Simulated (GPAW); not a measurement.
## SiC (Moissanite 3C): what the settings do to the optical spectrum

How far do the settings move the optical read-outs of SiC (Moissanite 3C)?

Calculated with GPAW 26.7.0; DFT, PBE, plane-wave PAW (GPAW data sets), scalar-relativistic, RPA, optical limit.

## (1) The structure

Symmetry: F-43m, No. 216, cubic system. The conventional cell has a = 4.358 Å, b = 4.358 Å, c = 4.358 Å, α = 90.00°, β = 90.00°, γ = 90.00°. Nearest to Si lie 4 C at 1.89 Å. C has 4 Si at 1.89 Å nearest. Farther neighbours are not listed.

As a file:

```xyz
2
Lattice="0.0000 2.1790 2.1790 2.1790 0.0000 2.1790 2.1790 2.1790 0.0000" Properties=species:S:1:pos:R:3 pbc="T T T"
Si    0.0000    0.0000    0.0000
C     3.2685    3.2685    3.2685
```

## (2) Dielectric function, RPA

Transitions between filled and empty bands, summed over the zone, give the optical response, so mesh, band count and broadening shape it.

The induced potential is part of this response.

File df.py:

```python
from gpaw.response.df import DielectricFunction

df = DielectricFunction('full.gpw', frequencies={'type': 'nonlinear', 'domega0': 0.03, 'omega2': 8},
                        ecut=50,
                        eta=0.15,
                        nbands=17,
                        txt='df.txt')
for direction in ['x']:
    df.get_dielectric_function(xc='RPA', direction=direction, filename=f'df_{direction}.csv')
```

Command:

```console
OMP_NUM_THREADS=1 python df.py
```

Numbers of over 12 decimals in the logs are rounded to 6 here.

The program printed:

```text
Using integrator: PointIntegrator
NonLinearFrequencyDescriptor(from 0.000 to 49.462 eV, 464 points)
Nonperiodic BCs:  [False False False]
Using integrator: PointIntegrator
NonLinearFrequencyDescriptor(from 0.000 to 49.462 eV, 464 points)
Nonperiodic BCs:  [False False False]

Calculating chi0 body with:
    Ground state adapter containing:
    Number of spins: 1
    Number of kpoints: 2744
    Number of irreducible kpoints: 104
    Number of completely occupied states: 4
    Number of partially occupied states: 4

    Linear response parametrization:
    q_c: [0.0, 0.0, 0.0]
[...]
Calculating chi0 optical extensions with:
    Ground state adapter containing:
    Number of spins: 1
    Number of kpoints: 2744
    Number of irreducible kpoints: 104
    Number of completely occupied states: 4
    Number of partially occupied states: 4

    Linear response parametrization:
    Number of frequency points: 464
    Planewave cutoff: 50.0
    Number of bands: 17
    Number of planewaves: 15
    Broadening (eta): 0.15
Integrating chi0 head and wings.

Symmetries of q_c:
    Direct symmetries (Uq -> q): 24
    Indirect symmetries (TUq -> q): 24
In total 48 allowed symmetries.

104 groups of equivalent kpoints. 96.209913% reduction.

Integral kind: spectral function wings
```

Elapsed: 4.3 s, on 1 thread of Intel Xeon Platinum 8375C at 2.90GHz (Ice Lake), shared host; peak memory 0.2 GiB.

Read-outs, printed or worked out from the files:

| Quantity | Value |
| --- | --- |
| electronic dielectric constant ε∞, mean over x, y and z (by symmetry where fewer were run) | 6.719 |
| main peak of Im epsilon, first axis | 6.805 eV |

The Im ε, E ∥ x has structure finer than the step of the table below, so its rows give means over 0.5 eV, whole bins alone (the curve runs from 0 to 14.0 eV). Peaks (eV: height): 6.82: 21.9, 8.33: 13.8.

Values under the direct gap are tails of Lorentzian lines. Table of Im ε, E ∥ x by photon energy; means over each step:

```tsv
photon energy (eV)	Im ε, E ∥ x
0.5	0.0162
1.0	0.0336
1.5	0.0535
2.0	0.0780
2.5	0.110
3.0	0.157
3.5	0.235
4.0	0.406
4.5	1.24
5.0	2.99
5.5	5.88
6.0	9.02
6.5	15.8
7.0	18.6
7.5	9.33
8.0	10.9
8.5	11.9
9.0	8.11
9.5	6.95
10.0	6.36
10.5	5.26
11.0	3.80
11.5	2.69
12.0	2.56
12.5	3.01
13.0	2.13
13.5	1.87
```

## (3) Scissors of 0.4 eV

A scissors shift moves all empty bands up rigidly, as a cheap stand-in for the quasiparticle correction.

df.py: that of step 2 with these lines changed.

```diff
@@ -6,2 +6,3 @@
                         nbands=17,
+                        eshift=0.4,
                         txt='df.txt')
```

Command:

```console
OMP_NUM_THREADS=1 python df.py
```

The program printed:

```text
Using integrator: PointIntegrator
NonLinearFrequencyDescriptor(from 0.000 to 49.462 eV, 464 points)
Nonperiodic BCs:  [False False False]
Using integrator: PointIntegrator
NonLinearFrequencyDescriptor(from 0.000 to 49.462 eV, 464 points)
Nonperiodic BCs:  [False False False]

Calculating chi0 body with:
    Ground state adapter containing:
    Number of spins: 1
    Number of kpoints: 2744
    Number of irreducible kpoints: 104
    Number of completely occupied states: 4
    Number of partially occupied states: 4

    Linear response parametrization:
    q_c: [0.0, 0.0, 0.0]
[...]
Calculating chi0 optical extensions with:
    Ground state adapter containing:
    Number of spins: 1
    Number of kpoints: 2744
    Number of irreducible kpoints: 104
    Number of completely occupied states: 4
    Number of partially occupied states: 4

    Linear response parametrization:
    Number of frequency points: 464
    Planewave cutoff: 50.0
    Number of bands: 17
    Number of planewaves: 15
    Broadening (eta): 0.15
Integrating chi0 head and wings.

Symmetries of q_c:
    Direct symmetries (Uq -> q): 24
    Indirect symmetries (TUq -> q): 24
In total 48 allowed symmetries.

104 groups of equivalent kpoints. 96.209913% reduction.

Integral kind: spectral function wings
```

Wall time 5.2 s (1 thread); peak memory 0.2 GiB.

Read-outs, printed or worked out from the files:

```
electronic dielectric constant ε∞, mean over x, y and z (by symmetry where fewer were run) : 6.438
main peak of Im epsilon, first axis                                                        : 7.205 eV
```

The Im ε has structure finer than the step of the table below, so its rows give means over 0.5 eV, whole bins alone (the curve runs from 0 to 14.0 eV). Peaks (eV: height): base run 6.82: 21.9, 8.33: 13.8; scissors of 0.4 eV 7.21: 21.9, 8.70: 13.8.

The runs together. The Im ε by photon energy; means over each step:

```tsv
photon energy (eV)	base run	scissors of 0.4 eV
0.5	0.0162	0.0136
1.0	0.0336	0.0281
1.5	0.0535	0.0444
2.0	0.0780	0.0639
2.5	0.110	0.0888
3.0	0.157	0.123
3.5	0.235	0.174
4.0	0.406	0.261
4.5	1.24	0.478
5.0	2.99	1.59
5.5	5.88	3.39
6.0	9.02	6.52
6.5	15.8	10.1
7.0	18.6	17.6
7.5	9.33	16.4
8.0	10.9	9.06
8.5	11.9	11.8
9.0	8.11	10.7
9.5	6.95	8.15
10.0	6.36	6.50
10.5	5.26	6.38
11.0	3.80	5.07
11.5	2.69	3.42
12.0	2.56	2.57
12.5	3.01	2.73
13.0	2.13	2.88
13.5	1.87	2.03
```

ε∞ goes from 6.72 to 6.44 and the main peak goes from 6.80 to 7.21 eV, at about the same cost.

## (4) Scissors of 0.8 eV

The gap is opened by hand; the transitions move up and the static response falls.

df.py: that of step 3 with these lines changed.

```diff
@@ -6,3 +6,3 @@
                         nbands=17,
-                        eshift=0.4,
+                        eshift=0.8,
                         txt='df.txt')
```

Command:

```console
OMP_NUM_THREADS=1 python df.py
```

The program printed:

```text
Using integrator: PointIntegrator
NonLinearFrequencyDescriptor(from 0.000 to 49.462 eV, 464 points)
Nonperiodic BCs:  [False False False]
Using integrator: PointIntegrator
NonLinearFrequencyDescriptor(from 0.000 to 49.462 eV, 464 points)
Nonperiodic BCs:  [False False False]

Calculating chi0 body with:
    Ground state adapter containing:
    Number of spins: 1
    Number of kpoints: 2744
    Number of irreducible kpoints: 104
    Number of completely occupied states: 4
    Number of partially occupied states: 4

    Linear response parametrization:
    q_c: [0.0, 0.0, 0.0]
[...]
Calculating chi0 optical extensions with:
    Ground state adapter containing:
    Number of spins: 1
    Number of kpoints: 2744
    Number of irreducible kpoints: 104
    Number of completely occupied states: 4
    Number of partially occupied states: 4

    Linear response parametrization:
    Number of frequency points: 464
    Planewave cutoff: 50.0
    Number of bands: 17
    Number of planewaves: 15
    Broadening (eta): 0.15
Integrating chi0 head and wings.

Symmetries of q_c:
    Direct symmetries (Uq -> q): 24
    Indirect symmetries (TUq -> q): 24
In total 48 allowed symmetries.

104 groups of equivalent kpoints. 96.209913% reduction.

Integral kind: spectral function wings
```

Elapsed: 4.2 s, on 1 thread; peak memory 0.2 GiB.

Read-outs, printed or worked out from the files:

* electronic dielectric constant ε∞, mean over x, y and z (by symmetry where fewer were run): 6.184
* main peak of Im epsilon, first axis: 7.605 eV

The Im ε has structure finer than the step of the table below, so its rows give means over 0.5 eV, whole bins alone (the curve runs from 0 to 14.0 eV). Peaks (eV: height): base run 6.82: 21.9, 8.33: 13.8; scissors of 0.8 eV 7.61: 21.9, 9.15: 13.8.

The runs together. The Im ε by photon energy; means over each step:

```tsv
photon energy (eV)	base run	scissors of 0.8 eV
0.5	0.0162	0.0116
1.0	0.0336	0.0238
1.5	0.0535	0.0374
2.0	0.0780	0.0533
2.5	0.110	0.0730
3.0	0.157	0.0987
3.5	0.235	0.135
4.0	0.406	0.190
4.5	1.24	0.290
5.0	2.99	0.585
5.5	5.88	1.93
6.0	9.02	3.86
6.5	15.8	7.10
7.0	18.6	11.2
7.5	9.33	19.0
8.0	10.9	14.1
8.5	11.9	9.20
9.0	8.11	12.5
9.5	6.95	9.60
10.0	6.36	8.11
10.5	5.26	6.24
11.0	3.80	6.22
11.5	2.69	4.89
12.0	2.56	3.14
12.5	3.01	2.48
13.0	2.13	2.92
13.5	1.87	2.70
```

ε∞ goes from 6.72 to 6.18 and the main peak goes from 6.80 to 7.61 eV, at about the same cost.

## (5) Scissors of 1.2 eV

df.py: that of step 4 with these lines changed.

```diff
@@ -6,3 +6,3 @@
                         nbands=17,
-                        eshift=0.8,
+                        eshift=1.2,
                         txt='df.txt')
```

Command:

```console
OMP_NUM_THREADS=1 python df.py
```

The program printed:

```text
Using integrator: PointIntegrator
NonLinearFrequencyDescriptor(from 0.000 to 49.462 eV, 464 points)
Nonperiodic BCs:  [False False False]
Using integrator: PointIntegrator
NonLinearFrequencyDescriptor(from 0.000 to 49.462 eV, 464 points)
Nonperiodic BCs:  [False False False]

Calculating chi0 body with:
    Ground state adapter containing:
    Number of spins: 1
    Number of kpoints: 2744
    Number of irreducible kpoints: 104
    Number of completely occupied states: 4
    Number of partially occupied states: 4

    Linear response parametrization:
    q_c: [0.0, 0.0, 0.0]
[...]
Calculating chi0 optical extensions with:
    Ground state adapter containing:
    Number of spins: 1
    Number of kpoints: 2744
    Number of irreducible kpoints: 104
    Number of completely occupied states: 4
    Number of partially occupied states: 4

    Linear response parametrization:
    Number of frequency points: 464
    Planewave cutoff: 50.0
    Number of bands: 17
    Number of planewaves: 15
    Broadening (eta): 0.15
Integrating chi0 head and wings.

Symmetries of q_c:
    Direct symmetries (Uq -> q): 24
    Indirect symmetries (TUq -> q): 24
In total 48 allowed symmetries.

104 groups of equivalent kpoints. 96.209913% reduction.

Integral kind: spectral function wings
```

Elapsed: 3.9 s, on 1 thread; peak memory 0.2 GiB.

Read-outs, printed or worked out from the files:

```
electronic dielectric constant ε∞, mean over x, y and z (by symmetry where fewer were run) : 5.955
main peak of Im epsilon, first axis                                                        : 8.005 eV
```

The Im ε has structure finer than the step of the table below, so its rows give means over 0.5 eV, whole bins alone (the curve runs from 0 to 14.0 eV). Peaks (eV: height): base run 6.82: 21.9, 8.33: 13.8; scissors of 1.2 eV 8.03: 21.8, 9.55: 13.8.

The runs together. The Im ε by photon energy; means over each step:

```tsv
photon energy (eV)	base run	scissors of 1.2 eV
0.5	0.0162	0.00996
1.0	0.0336	0.0204
1.5	0.0535	0.0319
2.0	0.0780	0.0451
2.5	0.110	0.0609
3.0	0.157	0.0811
3.5	0.235	0.108
4.0	0.406	0.147
4.5	1.24	0.208
5.0	2.99	0.325
5.5	5.88	0.743
6.0	9.02	2.28
6.5	15.8	4.47
7.0	18.6	7.65
7.5	9.33	12.6
8.0	10.9	19.8
8.5	11.9	12.0
9.0	8.11	9.54
9.5	6.95	12.8
10.0	6.36	8.72
10.5	5.26	7.89
11.0	3.80	6.18
11.5	2.69	5.94
12.0	2.56	4.61
12.5	3.01	2.95
13.0	2.13	2.44
13.5	1.87	3.05
```

ε∞ goes from 6.72 to 5.95 and the main peak goes from 6.80 to 8.01 eV, at about the same cost.

## (6) Scissors of 1.6 eV

df.py: that of step 5 with these lines changed.

```diff
@@ -6,3 +6,3 @@
                         nbands=17,
-                        eshift=1.2,
+                        eshift=1.6,
                         txt='df.txt')
```

Command:

```console
OMP_NUM_THREADS=1 python df.py
```

The program printed:

```text
Using integrator: PointIntegrator
NonLinearFrequencyDescriptor(from 0.000 to 49.462 eV, 464 points)
Nonperiodic BCs:  [False False False]
Using integrator: PointIntegrator
NonLinearFrequencyDescriptor(from 0.000 to 49.462 eV, 464 points)
Nonperiodic BCs:  [False False False]

Calculating chi0 body with:
    Ground state adapter containing:
    Number of spins: 1
    Number of kpoints: 2744
    Number of irreducible kpoints: 104
    Number of completely occupied states: 4
    Number of partially occupied states: 4

    Linear response parametrization:
    q_c: [0.0, 0.0, 0.0]
[...]
Calculating chi0 optical extensions with:
    Ground state adapter containing:
    Number of spins: 1
    Number of kpoints: 2744
    Number of irreducible kpoints: 104
    Number of completely occupied states: 4
    Number of partially occupied states: 4

    Linear response parametrization:
    Number of frequency points: 464
    Planewave cutoff: 50.0
    Number of bands: 17
    Number of planewaves: 15
    Broadening (eta): 0.15
Integrating chi0 head and wings.

Symmetries of q_c:
    Direct symmetries (Uq -> q): 24
    Indirect symmetries (TUq -> q): 24
In total 48 allowed symmetries.

104 groups of equivalent kpoints. 96.209913% reduction.

Integral kind: spectral function wings
```

The job ended after 3.8 s (1 thread; peak memory 0.2 GiB).

Numbers from this step:

| Item | Value |
| --- | --- |
| electronic dielectric constant ε∞, mean over x, y and z (by symmetry where fewer were run) | 5.745 |
| main peak of Im epsilon, first axis | 8.405 eV |

The Im ε has structure finer than the step of the table below, so its rows give means over 0.5 eV, whole bins alone (the curve runs from 0 to 14.0 eV). Peaks (eV: height): base run 6.82: 21.9, 8.33: 13.8; scissors of 1.6 eV 8.39: 21.9, 9.96: 13.8.

The runs together. Im ε against photon energy; means over each step:

```tsv
photon energy (eV)	base run	scissors of 1.6 eV
0.5	0.0162	0.00863
1.0	0.0336	0.0176
1.5	0.0535	0.0274
2.0	0.0780	0.0385
2.5	0.110	0.0516
3.0	0.157	0.0677
3.5	0.235	0.0886
4.0	0.406	0.117
4.5	1.24	0.159
5.0	2.99	0.227
5.5	5.88	0.366
6.0	9.02	0.969
6.5	15.8	2.64
7.0	18.6	5.18
7.5	9.33	8.25
8.0	10.9	14.1
8.5	11.9	19.8
9.0	8.11	10.3
9.5	6.95	10.1
10.0	6.36	12.7
10.5	5.26	8.27
11.0	3.80	7.50
11.5	2.69	6.27
12.0	2.56	5.60
12.5	3.01	4.24
13.0	2.13	2.84
13.5	1.87	2.47
```

ε∞ goes from 6.72 to 5.75 and the main peak goes from 6.80 to 8.41 eV, at about the same cost.

## (7) Scissors of 2 eV

df.py: that of step 6 with these lines changed.

```diff
@@ -6,3 +6,3 @@
                         nbands=17,
-                        eshift=1.6,
+                        eshift=2.0,
                         txt='df.txt')
```

Command:

```console
OMP_NUM_THREADS=1 python df.py
```

The program printed:

```text
Using integrator: PointIntegrator
NonLinearFrequencyDescriptor(from 0.000 to 49.462 eV, 464 points)
Nonperiodic BCs:  [False False False]
Using integrator: PointIntegrator
NonLinearFrequencyDescriptor(from 0.000 to 49.462 eV, 464 points)
Nonperiodic BCs:  [False False False]

Calculating chi0 body with:
    Ground state adapter containing:
    Number of spins: 1
    Number of kpoints: 2744
    Number of irreducible kpoints: 104
    Number of completely occupied states: 4
    Number of partially occupied states: 4

    Linear response parametrization:
    q_c: [0.0, 0.0, 0.0]
[...]
Calculating chi0 optical extensions with:
    Ground state adapter containing:
    Number of spins: 1
    Number of kpoints: 2744
    Number of irreducible kpoints: 104
    Number of completely occupied states: 4
    Number of partially occupied states: 4

    Linear response parametrization:
    Number of frequency points: 464
    Planewave cutoff: 50.0
    Number of bands: 17
    Number of planewaves: 15
    Broadening (eta): 0.15
Integrating chi0 head and wings.

Symmetries of q_c:
    Direct symmetries (Uq -> q): 24
    Indirect symmetries (TUq -> q): 24
In total 48 allowed symmetries.

104 groups of equivalent kpoints. 96.209913% reduction.

Integral kind: spectral function wings
```

The job ended after 4.2 s (1 thread; peak memory 0.2 GiB).

Read-outs, printed or worked out from the files:

- electronic dielectric constant ε∞, mean over x, y and z (by symmetry where fewer were run): 5.555
- main peak of Im epsilon, first axis: 8.806 eV

The Im ε has structure finer than the step of the table below, so its rows give means over 0.5 eV, whole bins alone (the curve runs from 0 to 14.0 eV). Peaks (eV: height): base run 6.82: 21.9, 8.33: 13.8; scissors of 2 eV 8.83: 21.8, 10.31: 13.8.

The runs together. The Im ε by photon energy; means over each step:

```tsv
photon energy (eV)	base run	scissors of 2 eV
0.5	0.0162	0.00753
1.0	0.0336	0.0153
1.5	0.0535	0.0238
2.0	0.0780	0.0332
2.5	0.110	0.0442
3.0	0.157	0.0574
3.5	0.235	0.0740
4.0	0.406	0.0958
4.5	1.24	0.126
5.0	2.99	0.171
5.5	5.88	0.248
6.0	9.02	0.418
6.5	15.8	1.26
7.0	18.6	3.00
7.5	9.33	5.90
8.0	10.9	9.05
8.5	11.9	15.8
9.0	8.11	18.6
9.5	6.95	9.38
10.0	6.36	10.9
10.5	5.26	11.9
11.0	3.80	8.16
11.5	2.69	7.00
12.0	2.56	6.40
12.5	3.01	5.31
13.0	2.13	3.83
13.5	1.87	2.72
```

ε∞ goes from 6.72 to 5.55 and the main peak goes from 6.80 to 8.81 eV, at about the same cost.

## (8) Cost and result

Times are for 1 thread of Intel Xeon Platinum 8375C at 2.90GHz (Ice Lake), shared host. The series side by side:

```tsv
no.	run	electronic dielectric constant ε∞, mean over x, y and z (by symmetry where fewer were run)	main peak of Im epsilon, first axis (eV)	time	memory (GiB)
1	dielectric function, RPA	6.719	6.805	4.3 s	0.2
2	scissors of 0.4 eV	6.438	7.205	5.2 s	0.2
3	scissors of 0.8 eV	6.184	7.605	4.2 s	0.2
4	scissors of 1.2 eV	5.955	8.005	3.9 s	0.2
5	scissors of 1.6 eV	5.745	8.405	3.8 s	0.2
6	scissors of 2 eV	5.555	8.806	4.2 s	0.2
```

## (9) Results

```
electronic dielectric constant ε∞, mean over x, y and z (by symmetry where fewer were run) (RPA) : 6.72
main peak of Im epsilon, first axis                                                              : 6.80 eV
```

ε∞ moves most in “scissors of 2 eV” (-17 %), “scissors of 1.6 eV” (-14 %) and “scissors of 1.2 eV” (-11 %). Local fields change the static value along x from 7.11 to 6.72 (-5 %). Across the runs of step 8 the electronic dielectric constant ε∞, mean over x, y and z (by symmetry where fewer were run) runs from 5.55 (scissors of 2 eV) to 6.72 (dielectric function, RPA). Excitons and phonon-assisted transitions are missing; PBE gaps are as a rule too small, which pulls the onset down and ε∞ up. The sum runs over mesh points, so small or evenly spaced maxima can still be ripples of the mesh.

[Machine, clock and banner lines and Python warnings are left out of the logs.]

[Logs are printed without paths, hosts, clocks, repeated set-up lines and the standing remarks that a program may print on its own settings, such as how far it seeks lower states.]

[Hosts, paths, dates, database ids (printed as entryN), source tags and the programs' standing remarks are cut or masked in the printed files.]
